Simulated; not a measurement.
# Cost against accuracy in the optics of MnH2O2 (model structure)

Aim: to see which settings the spectrum of MnH2O2 (model structure) depends on, and what each costs. The structure is a model built here, which may or may not match a known phase.

Method: DFT, PBE+U, plane-wave PAW, default files, scalar-relativistic, independent-particle optical response without local fields.

## 1. The starting structure

The cell holds 5 atoms: 1 Mn, 2 O and 2 H. Its edges and angles: a = 3.131 Å, b = 3.131 Å, c = 31.711 Å, α = 90.0°, β = 90.0°, γ = 60.0°. All Mg replaced by Mn in a single layer of MgH2O2. Vacuum lies along c. The height across the vacuum is the one that the program set for its solve, not the one typed.

## 2. Relaxation

The structure was built or cut out here, so it is relaxed before any spectrum is computed.

This step: DFT, PBE+U, plane-wave PAW, default files, scalar-relativistic, relaxation.

File input.yaml:

```yaml
crystal:
  lattice:
    - [3.13108537, 0.0, 0.0]
    - [1.56554269, 2.71159947, 0.0]
    - [0.0, 0.0, 19.9770838]
  atoms:
    - { symbol: Mn, position: [0.3333, 0.3333, 0.5], spin: 4.0 }
    - { symbol: O, position: [0.0, 0.0, 0.5520372] }
    - { symbol: O, position: [0.6666, 0.6666, 0.4479628] }
    - { symbol: H, position: [0.9717, 0.9717, 0.5990063] }
    - { symbol: H, position: [0.6949, 0.6949, 0.4009937] }
  periodic: [true, true, false]
magnetization:
  spin_polarized: true
kpoints:
  mp_grid: { grid: [10, 10, 1] }
scf:
  occupations: { method: fermi_dirac, width: 0.05 }
hamiltonian:
  xc: pbe
  pseudopotentials: { kind: paw }
  hubbard: [{ species: Mn, l: d, u_eff: 3.9 }]
output:
  forces: true
  stress: true
relax:
  f_tol: 0.02
  max_steps: 50
  cell: {}
```

Command:

```bash
dft run input.yaml --threads 4 --pin off --max-ram 8192MiB --backend cpu --events-out ev --progress --plain --runs-dir out
```

Numbers of over 12 decimals in the logs are rounded to 6 here.

The program printed:

```text
[...]
- [3.390325, 9.850436597119224e-5, 0]
    - [1.695248, 2.936058, 0]
    - [0, 0, 31.711429]
  atoms:
    - { symbol: Mn, position: [0.333300, 0.333300, 0.314982] }
    - { symbol: O, position: [-2.6613172354019034e-5, -2.6613172354018692e-5, 0.348667] }
    - { symbol: O, position: [0.666627, 0.666627, 0.281298] }
    - { symbol: H, position: [0.999969, 0.999969, 0.379153] }
    - { symbol: H, position: [0.666631, 0.666631, 0.250812] }
[key lines of the parts left out:]
SCF converged after 8 iterations
Magnetization: 5.0000 μB (17.0000 up, 12.0000 down)
Free energy (F): -5065.388564 eV
Fermi energy:    -2.339807 eV
P = ½ c Tr σ = 0.0244 N/m
```

It took 50 s on 4 threads of Intel Xeon Platinum 8488C (Sapphire Rapids), shared host; peak memory 0.98 GiB.

With the open boundary the program solves in a cell lengthened to 31.7 Å along the normal; volumes below are of that cell.

Step by step:

| step | energy less that of the first step (eV) | largest force component (eV/Å) | volume (Å³) |
| --- | --- | --- | --- |
| 1 | 0.0000 | 0.8582 | 269.24 |
| 2 | -0.3789 | 0.3617 | 286.83 |
| 3 | -0.4659 | 0.1962 | 304.51 |
| 4 | -0.4694 | 0.0498 | 307.26 |
| 5 | -0.4701 | 0.0181 | 307.26 |
| 6 | -0.4709 | 0.0860 | 307.14 |
| 7 | -0.4710 | 0.0003 | 307.24 |
| 8* | -0.5340 | 0.0097 | 307.24 |
| 9 | -0.5373 | 0.0058 | 313.11 |
| 10 | -0.5354 | 0.0014 | 316.25 |
| 11 | -0.5360 | 0.0002 | 315.66 |
| 12* | -0.5428 | 0.0015 | 315.66 |
| 12* | -0.5428 | 0.0015 | 315.66 |

Relaxation steps marked * repeat the geometry before them on a plane-wave basis chosen anew for their cell, so energy and pressure can jump there.

The run keeps the 4 symmetry operations that it works with, so distortions that break them were not tested.

| cell as run | before | after | change |
| --- | --- | --- | --- |
| a (Å) | 3.131 | 3.390 | +8.3 % |
| b (Å) | 3.131 | 3.390 | +8.3 % |

The atoms that moved most (Å, along periodic axes as changes of fractional coordinates times the final cell, across vacuum about the mean position):

| atom | dx | dy | dz | length |
| --- | --- | --- | --- | --- |
| H4 | 0.144 | 0.083 | 0.057 | 0.176 |
| H5 | -0.144 | -0.083 | -0.057 | 0.176 |
| O2 | 0.000 | 0.000 | 0.029 | 0.029 |
| O3 | 0.000 | 0.000 | -0.029 | 0.029 |

The relaxed structure:

```xyz
5
Lattice="3.3903 0.0001 0.0000 1.6952 2.9361 0.0000 0.0000 0.0000 31.7114" Properties=species:S:1:pos:R:3
Mn    1.6950    0.9786    9.9885
O    -0.0001   -0.0001   11.0567
O     3.3902    1.9573    8.9204
H     5.0854    2.9361   12.0235
H     3.3902    1.9573    7.9536
```

The relaxation ends with a largest force component of 0.0015 eV/Å.

## 3. Spectrum

With the density converged, the vertical transitions are summed over the zone.

This step: DFT, PBE+U, plane-wave PAW, default files, scalar-relativistic, independent-particle optical response without local fields.

File input.yaml:

```yaml
crystal:
  lattice:
    - [3.3903245684, 9.85044e-05, 0.0]
    - [1.6952475969, 2.936057948, 0.0]
    - [0.0, 0.0, 19.07]
  atoms:
    - { symbol: Mn, position: [0.3333, 0.3333, 0.5], spin: 4.0 }
    - { symbol: O, position: [-2.66132e-05, -2.66132e-05, 0.5560137069] }
    - { symbol: O, position: [0.6666266132, 0.6666266132, 0.4439862931] }
    - { symbol: H, position: [0.9999685207, 0.9999685207, 0.6067094346] }
    - { symbol: H, position: [0.6666314793, 0.6666314793, 0.3932905654] }
magnetization:
  spin_polarized: true
kpoints:
  mp_grid: { grid: [9, 9, 1] }
scf:
  occupations: { method: gaussian, width: 0.02 }
hamiltonian:
  xc: pbe
  pseudopotentials: { kind: paw }
  hubbard: [{ species: Mn, l: d, u_eff: 3.9 }]
output:
  optics:
    e_range: [0, 20]
    de: 0.05
    sigma: 0.1
    nscf_kmesh: { grid: [12, 12, 1] }
    bands: { spectra_wanted_up_to: 20 }
```

The program printed:

```text
[...]
Crystal: 5 atoms, lattice volume = 189.823 Å³
Basis set: ecut = 420 eV, 3723 PW (Γ)
Bands: 22, of which v1, the nominal top of the filled ones, is band 15 counted from 1 (14 counted from 0)
[...]
k-points: 25 of 81
[...]
SCF 1 converged in 15 iterations: F = -5065.388544 eV  dr2 = 7.71e-13
[...]
SCF converged after 15 iterations
Magnetization: 5.0000 μB (17.0000 up, 12.0000 down)
[...]
Free energy (F): -5065.388544 eV
[...]
Fermi energy:    -0.228070 eV
[...]
(head of the table of spectra)
# eps_inf(xx yy zz) = 1.585534 1.585533 1.533794
# eps_inf_bands = all
# eps_inf_summed_bands(xx yy zz) = 1.558270 1.558266 1.510041
# eps_inf_completed(xx yy zz) = 1.585534 1.585533 1.533794
# k_sum = mesh_cells
# eps2_relative_error = 0.0011
# eps_inf_relative_error = 0.0046
# f_sum_n_eff(xx yy zz) = 13.658978 13.658691 14.922029 of n_electrons = 29.000000
# f_sum_n_eff_momentum_only(xx yy zz) = 10.675652 10.674446 11.856352
# n_bands = 82
# n_bands_set_by = photon_energy
# valid_up_to_ev = 25.872734
# evaluated_top_ev = 112.900000
# all_electron_strengths = true
# band_completion = completed
# lanczos_steps = 7
# wanted_up_to_ev = 20.000000
# change_inside_cells = 0.0006 (estimated)
```

Elapsed: 36 s, on 4 threads; peak memory 1.9 GiB.

This step gave:

* magnetization: 5.000 μB
* absolute magnetization: 5.000 μB
* site moments: 4.314, 0.02409, 0.02409, 0.003072, 0.003072 μB
* static polarisability along x: 0.8886 Å
* onset (0.5 % absorbance, or the direct gap if higher): 3.488 eV
* strongest absorbance peak: 13.21 eV
* peak absorbance: 7.796 %
* least direct gap on the mesh: 1.538 eV
* bands summed: 82
* spectra valid up to: 25.87 eV
* program's estimate of the k-sum error in Im epsilon: 0.11 %
* electrons in the f-sum: 13.66

The absorbance of the free sheet, E ∥ x or y has structure finer than the step of the table below, so its rows give means over 0.5 eV, whole bins alone (the curve runs from 0 to 20 eV). Peaks (eV: height): 8.25: 5.65, 8.70: 6.00, 12.00: 6.80, 13.20: 7.79, 17.90: 5.19.

Table of absorbance of the free sheet, E ∥ x or y by photon energy; means over each step:

photon energy (eV), absorbance of the free sheet, E ∥ x or y (%) and a bar:
```
      1.0       0.00 
      1.5       0.01 
      2.0       0.13 #
      2.5       0.42 ##
      3.0       0.34 ##
      3.5       0.74 ###
      4.0       1.45 #######
      4.5       1.15 #####
      5.0       1.05 #####
      5.5       1.40 ######
      6.0       1.48 #######
      6.5       2.59 ############
      7.0       3.73 #################
      7.5       4.18 ###################
      8.0       5.17 #######################
      8.5       4.96 #######################
      9.0       5.46 #########################
      9.5       3.56 ################
     10.0       3.58 ################
     10.5       3.41 ###############
     11.0       4.81 ######################
     11.5       5.43 #########################
     12.0       6.61 ##############################
     12.5       6.40 #############################
     13.0       5.99 ###########################
     13.5       6.25 ############################
     14.0       5.85 ###########################
     14.5       6.16 ############################
     15.0       5.45 #########################
     15.5       5.48 #########################
     16.0       4.50 ####################
     16.5       4.36 ####################
     17.0       4.06 ##################
     17.5       4.39 ####################
     18.0       4.60 #####################
     18.5       4.47 ####################
     19.0       4.18 ###################
     19.5       3.70 #################
```

## 4. Cutoff, 300 eV

The plane-wave cutoff bounds the basis of the wave functions.

input.yaml, as its differences from that of step 3:

```diff
@@ -21,2 +21,4 @@
   hubbard: [{ species: Mn, l: d, u_eff: 3.9 }]
+basis:
+  ecutwfc: 300
 output:
```

The program printed:

```text
Warning: basis.ecutwfc = 300 eV is below the records' recommended 420 eV, and the density's cutoff is lower with it unless basis.ecutrho_ratio is high enough to keep the records' density cutoff: compare with a run at a higher cutoff
[...]
Crystal: 5 atoms, lattice volume = 189.823 Å³
Basis set: ecut = 300 eV, 2249 PW (Γ)
Bands: 22, of which v1, the nominal top of the filled ones, is band 15 counted from 1 (14 counted from 0)
[...]
k-points: 25 of 81
[...]
SCF 1 converged in 15 iterations: F = -5064.264963 eV  dr2 = 2.63e-12
[...]
SCF converged after 15 iterations
Magnetization: 5.0000 μB (17.0000 up, 12.0000 down)
[...]
Free energy (F): -5064.264963 eV
[...]
Fermi energy:    -0.259655 eV
[...]
(head of the table of spectra)
# eps_inf(xx yy zz) = 1.584694 1.584721 1.532243
# eps_inf_bands = all
# eps_inf_summed_bands(xx yy zz) = 1.557536 1.557561 1.508584
# eps_inf_completed(xx yy zz) = 1.584694 1.584721 1.532243
# k_sum = mesh_cells
# eps2_relative_error = 0.0010
# eps_inf_relative_error = 0.0046
# f_sum_n_eff(xx yy zz) = 13.611683 13.611422 14.868936 of n_electrons = 29.000000
# f_sum_n_eff_momentum_only(xx yy zz) = 10.710861 10.709116 11.911207
# n_bands = 82
# n_bands_set_by = photon_energy
# valid_up_to_ev = 25.817662
# evaluated_top_ev = 112.900000
# all_electron_strengths = true
# band_completion = completed
# lanczos_steps = 6
# wanted_up_to_ev = 20.000000
# change_inside_cells = 0.0006 (estimated)
```

Wall time 26 s (4 threads); peak memory 1.6 GiB; 97 s of CPU time.

Read-outs, printed or worked out from the files:

* absolute magnetization: 5.001 μB
* site moments: 4.320, 0.02336, 0.02336, 0.003101, 0.003101 μB
* static polarisability along x: 0.8873 Å
* onset (0.5 % absorbance, or the direct gap if higher): 3.468 eV
* strongest absorbance peak: 13.17 eV
* peak absorbance: 7.691 %
* least direct gap on the mesh: 1.539 eV
* spectra valid up to: 25.82 eV
* program's estimate of the k-sum error in Im epsilon: 0.1 %
* electrons in the f-sum: 13.61

The absorbance of the free sheet has structure finer than the step of the table below, so its rows give means over 0.5 eV, whole bins alone (the curve runs from 0 to 20 eV). Peaks (eV: height): base run 8.25: 5.65, 8.70: 6.00, 12.00: 6.80, 13.20: 7.79, 17.90: 5.19; cutoff, 300 eV 8.20: 5.75, 8.70: 6.06, 11.95: 6.70, 13.15: 7.63, 14.55: 6.56, 17.90: 5.14.

The runs together. Table of absorbance of the free sheet by photon energy; means over each step:

| photon energy (eV) | base run (%) | cutoff, 300 eV (%) |
| --- | --- | --- |
| 1.0 | 0 | 0 |
| 1.5 | 0.0119 | 0.0121 |
| 2.0 | 0.130 | 0.126 |
| 2.5 | 0.419 | 0.417 |
| 3.0 | 0.342 | 0.341 |
| 3.5 | 0.739 | 0.788 |
| 4.0 | 1.45 | 1.47 |
| 4.5 | 1.15 | 1.11 |
| 5.0 | 1.05 | 1.12 |
| 5.5 | 1.40 | 1.34 |
| 6.0 | 1.48 | 1.49 |
| 6.5 | 2.59 | 2.71 |
| 7.0 | 3.73 | 3.67 |
| 7.5 | 4.18 | 4.20 |
| 8.0 | 5.17 | 5.20 |
| 8.5 | 4.96 | 4.95 |
| 9.0 | 5.46 | 5.27 |
| 9.5 | 3.56 | 3.45 |
| 10.0 | 3.58 | 3.51 |
| 10.5 | 3.41 | 3.42 |
| 11.0 | 4.81 | 4.80 |
| 11.5 | 5.43 | 5.49 |
| 12.0 | 6.61 | 6.53 |
| 12.5 | 6.40 | 6.33 |
| 13.0 | 5.99 | 6.08 |
| 13.5 | 6.25 | 6.09 |
| 14.0 | 5.85 | 5.86 |
| 14.5 | 6.16 | 6.18 |
| 15.0 | 5.45 | 5.43 |
| 15.5 | 5.48 | 5.45 |
| 16.0 | 4.50 | 4.43 |
| 16.5 | 4.36 | 4.35 |
| 17.0 | 4.06 | 4.06 |
| 17.5 | 4.39 | 4.36 |
| 18.0 | 4.60 | 4.64 |
| 18.5 | 4.47 | 4.44 |
| 19.0 | 4.18 | 4.21 |
| 19.5 | 3.70 | 3.69 |

The static polarisability hardly moves (0.8886 to 0.8873 Å), the least direct gap stays at 1.54 eV, the onset goes from 3.49 to 3.47 eV and the strongest peak stays at 13.2 eV, in 70 % of the base run's time.

## 5. Functional LDA

The cell stays as it is, so only the potential changes with the functional.

This step: DFT, LDA+U, plane-wave PAW, default files, scalar-relativistic, independent-particle optical response without local fields.

input.yaml, as its differences from that of step 4:

```diff
@@ -18,7 +18,5 @@
 hamiltonian:
-  xc: pbe
+  xc: lda
   pseudopotentials: { kind: paw }
   hubbard: [{ species: Mn, l: d, u_eff: 3.9 }]
-basis:
-  ecutwfc: 300
 output:
```

The program printed:

```text
[...]
Crystal: 5 atoms, lattice volume = 189.823 Å³
Basis set: ecut = 420 eV, 3723 PW (Γ)
Bands: 22, of which v1, the nominal top of the filled ones, is band 15 counted from 1 (14 counted from 0)
[...]
k-points: 25 of 81
[...]
SCF 1 converged in 16 iterations: F = -4981.915807 eV  dr2 = 1.35e-12
[...]
SCF converged after 16 iterations
Magnetization: 5.0000 μB (17.0000 up, 12.0000 down)
[...]
Free energy (F): -4981.915807 eV
[...]
Fermi energy:    -0.440233 eV
[...]
(head of the table of spectra)
# eps_inf(xx yy zz) = 1.626761 1.626757 1.550014
# eps_inf_bands = all
# eps_inf_summed_bands(xx yy zz) = 1.599354 1.599350 1.526100
# eps_inf_completed(xx yy zz) = 1.626761 1.626757 1.550014
# k_sum = mesh_cells
# eps2_relative_error = 0.0013
# eps_inf_relative_error = 0.0046
# f_sum_n_eff(xx yy zz) = 13.674327 13.673808 14.919665 of n_electrons = 29.000000
# f_sum_n_eff_momentum_only(xx yy zz) = 10.759995 10.758577 11.891446
# n_bands = 81
# n_bands_set_by = photon_energy
# valid_up_to_ev = 25.782406
# evaluated_top_ev = 111.800000
# all_electron_strengths = true
# band_completion = completed
# lanczos_steps = 7
# wanted_up_to_ev = 20.000000
# change_inside_cells = 0.0006 (estimated)
```

Wall time 38 s (4 threads); peak memory 2 GiB; 2.4 min of CPU time.

Numbers from this step:

```
absolute magnetization                                : 5.000 μB
site moments                                          : 4.288, 0.02476, 0.02476, 0.002712, 0.002712 μB
static polarisability along x                         : 0.9511 Å
onset (0.5 % absorbance, or the direct gap if higher) : 2.294 eV
strongest absorbance peak                             : 13.05 eV
peak absorbance                                       : 7.749 %
least direct gap on the mesh                          : 1.496 eV
bands summed                                          : 81
spectra valid up to                                   : 25.78 eV
program's estimate of the k-sum error in Im epsilon   : 0.13 %
electrons in the f-sum                                : 13.67
```

The absorbance of the free sheet has structure finer than the step of the table below, so its rows give means over 0.5 eV, whole bins alone (the curve runs from 0 to 20 eV). Peaks (eV: height): base run 8.25: 5.65, 8.70: 6.00, 12.00: 6.80, 13.20: 7.79, 17.90: 5.19; functional LDA 7.95: 5.96, 8.55: 5.81, 11.85: 7.13, 13.05: 7.75, 13.85: 6.67, 14.60: 6.40, 17.25: 5.43.

The runs together. Table of absorbance of the free sheet by photon energy; means over each step:

| photon energy (eV) | base run (%) | functional LDA (%) |
| --- | --- | --- |
| 1.0 | 0 | 0 |
| 1.5 | 0.0119 | 0.0169 |
| 2.0 | 0.130 | 0.128 |
| 2.5 | 0.419 | 0.517 |
| 3.0 | 0.342 | 0.428 |
| 3.5 | 0.739 | 0.828 |
| 4.0 | 1.45 | 1.66 |
| 4.5 | 1.15 | 1.35 |
| 5.0 | 1.05 | 1.19 |
| 5.5 | 1.40 | 1.58 |
| 6.0 | 1.48 | 1.84 |
| 6.5 | 2.59 | 3.42 |
| 7.0 | 3.73 | 3.93 |
| 7.5 | 4.18 | 4.73 |
| 8.0 | 5.17 | 5.36 |
| 8.5 | 4.96 | 5.05 |
| 9.0 | 5.46 | 4.80 |
| 9.5 | 3.56 | 3.58 |
| 10.0 | 3.58 | 3.88 |
| 10.5 | 3.41 | 3.76 |
| 11.0 | 4.81 | 5.23 |
| 11.5 | 5.43 | 6.22 |
| 12.0 | 6.61 | 6.90 |
| 12.5 | 6.40 | 6.16 |
| 13.0 | 5.99 | 6.13 |
| 13.5 | 6.25 | 6.03 |
| 14.0 | 5.85 | 5.97 |
| 14.5 | 6.16 | 6.24 |
| 15.0 | 5.45 | 5.32 |
| 15.5 | 5.48 | 5.37 |
| 16.0 | 4.50 | 4.61 |
| 16.5 | 4.36 | 4.03 |
| 17.0 | 4.06 | 4.17 |
| 17.5 | 4.39 | 4.76 |
| 18.0 | 4.60 | 4.24 |
| 18.5 | 4.47 | 4.23 |
| 19.0 | 4.18 | 4.00 |
| 19.5 | 3.70 | 3.65 |

The static polarisability goes from 0.889 to 0.951 Å, the least direct gap goes from 1.54 to 1.50 eV, the onset goes from 3.49 to 2.29 eV and the strongest peak goes from 13.2 to 13.1 eV, at about the same cost.

(Part 1 of 2 ends here.)

[Logs are printed without paths, hosts, clocks, repeated set-up lines and the standing remarks that a program may print on its own settings, such as how far it seeks lower states.]

[Hosts, paths, dates, database ids (printed as entryN), source tags and the programs' standing remarks are cut or masked in the printed files.]
